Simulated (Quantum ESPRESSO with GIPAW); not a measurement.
# From a shielding tensor to span, skew and asymmetry: 27Al in Al2O3

A GIPAW calculation (PBEsol, plane-wave PAW, Quantum ESPRESSO with GIPAW in a patched development version; no macroscopic shape term) gives this shielding tensor, in ppm and Cartesian axes, for one Al site of Al2O3 (atom 1; AlO4; site symmetry m):

```
    460.26      -12.32        0.00
    -15.73      521.70        0.00
      0.00        0.00      470.92
```

The cell is the Pnnm form of a database entry, atoms relaxed, static and at 0 K.

**Task.** Find the isotropic shielding, the principal values, span and skew, and the reduced anisotropy and asymmetry.

1. The isotropic value is a third of the trace: (460.26 + 521.70 + 470.92) / 3 = 484.3 ppm.

2. Line positions depend to first order on the symmetric part alone, (σ + σᵀ)/2. The antisymmetric part, at most 1.7 ppm here, drops out. Less the isotropic value, the symmetric part is

```
    -24.03      -14.02        0.00
    -14.02       37.41        0.00
      0.00        0.00      -13.37
```

3. For this traceless matrix D, let p = tr(D²)/6 = 424.9 and q = det(D)/2 = 7327. With φ = arccos(q / p^(3/2)) / 3 = 11.07°, the eigenvalues are 2√p cos(φ + 120°·m): 40.5, -13.4 and -27.1. So σ11 = 457.2, σ22 = 470.9 and σ33 = 524.8 ppm.

4. Span Ω = σ33 − σ11 = 67.5 ppm. Skew κ = 3(σ_iso − σ22)/Ω = 0.59.

5. In the Haeberlen order, zz is the value farthest from σ_iso (524.8), yy the nearest (470.9). The reduced anisotropy is σ_zz − σ_iso = 40.5 ppm and η = (σ_yy − σ_xx)/(σ_zz − σ_iso) = 0.34.

6. From the shielding alone, a static powder pattern of a rigid site is 67.5 ppm wide, with its peak 53.8 ppm from the most shielded edge; the quadrupolar coupling of this nucleus reshapes it and can swamp it.

Measured cost of this study's runs, whether or not they are used above (PBEsol, Al2O3, 10 atoms, k-mesh 5×3×7, cutoff 55 Ry), all on 4 MPI ranks of Arm Neoverse V1, shared host:

| program | run | wall time |
| --- | --- | --- |
| Quantum ESPRESSO's pw.x | SCF | 2 min |
| Quantum ESPRESSO's gipaw.x | NMR shieldings | 12 min |

Each time is that of one step. Some steps read the files of earlier runs, which need not all be listed here.

[Banner, clock, file and message-heading lines were taken out of the pw.x and gipaw.x logs.]

[Logs are printed without paths, hosts, clocks, repeated set-up lines and the standing remarks that a program may print on its own settings, such as how far it seeks lower states.]

[Hosts, paths, dates, database ids (printed as entryN), source tags and the programs' standing remarks are cut or masked in the printed files.]

[This study's Quantum ESPRESSO runs used a patched development version (8.0dev).]
